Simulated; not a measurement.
Records of electronic-structure calculations.

**Sc3InN (Pm-3m): phonons and vibrational spectra**

The structure is cubic, space group Pm-3m (No. 221). The conventional cell has a = 4.416 Å, b = 4.416 Å, c = 4.416 Å, α = 90.00°, β = 90.00°, γ = 90.00°. Nearest to Sc lie 2 N at 2.21 Å. Nearest to In lie 12 Sc at 3.12 Å. Nearest to N lie 6 Sc at 2.21 Å. Farther neighbours and most contacts between anions are not listed.

```xyz
5
Lattice="4.4156 0.0000 0.0000 0.0000 4.4156 0.0000 0.0000 0.0000 4.4156" Properties=species:S:1:pos:R:3 pbc="T T T"
Sc    2.2078    2.2078    0.0000
Sc    0.0000    2.2078    2.2078
Sc    2.2078    0.0000    2.2078
In    0.0000    0.0000    0.0000
N     2.2078    2.2078    2.2078
```

```yaml
method: DFT PBEsol, scalar-relativistic, plane waves, PAW; PAW set soft_1
program: unnamed code
settings_of_one_run: cutoff 420 eV, 8×8×8 k-mesh, 4×4×4 q-mesh, Methfessel-Paxton occupations, smearing width 0.2 eV, PAW set soft 1
cost: 4 runs, 18 min in all on 4 threads of Arm Neoverse V2, shared host (the runs of this entry)
notes: With no gap, or one that is small against the smearing, the frequencies hang on the k mesh and the smearing, most of all near Kohn anomalies. The phonon runs are without spin polarisation, although the cell has an odd electron count. The PAW files were made for PBE and serve the other functionals too. These are harmonic frequencies at zero temperature: anharmonic shifts, linewidths and thermal expansion are left out.
space_group_after_relaxation_within_0p01_a: Pm-3m
volume_per_atom: 17.2 Å³
electronic_character: no gap on this mesh
highest_optical_mode_at_the_zone_centre_no_lo_to_term: 490 cm⁻¹
lowest_optical_zone_centre_mode: 154 cm⁻¹
lowest_mode_on_the_q_mesh_acoustic_modes_at_gamma_apart: 74.0 cm⁻¹
highest_frequency_on_the_path_or_at_a_solved_wavevector: 495 cm⁻¹
zero_point_energy_per_atom: 46.5 meV
heat_capacity_at_300_k: 21.7 J/(mol atoms K)
vibrational_entropy_at_300_k: 25.3 J/(mol atoms K)
debye_temperature_second_moment: 521 K
imaginary_modes_on_the_4x4x4_q_mesh: none
```

The structure is a minimum as far as tested: no mode is imaginary at the 10 irreducible wavevectors of the 4×4×4 mesh, and the softest away from the acoustic zeros lies at 74 cm⁻¹. The optical modes at Γ span 154 to 490 cm⁻¹.

[Logs are printed without paths, hosts, clocks, repeated set-up lines and the standing remarks that a program may print on its own settings, such as how far it seeks lower states.]

[Hosts, paths, dates, database ids (printed as entryN), source tags and the programs' standing remarks are cut or masked in the printed files.]
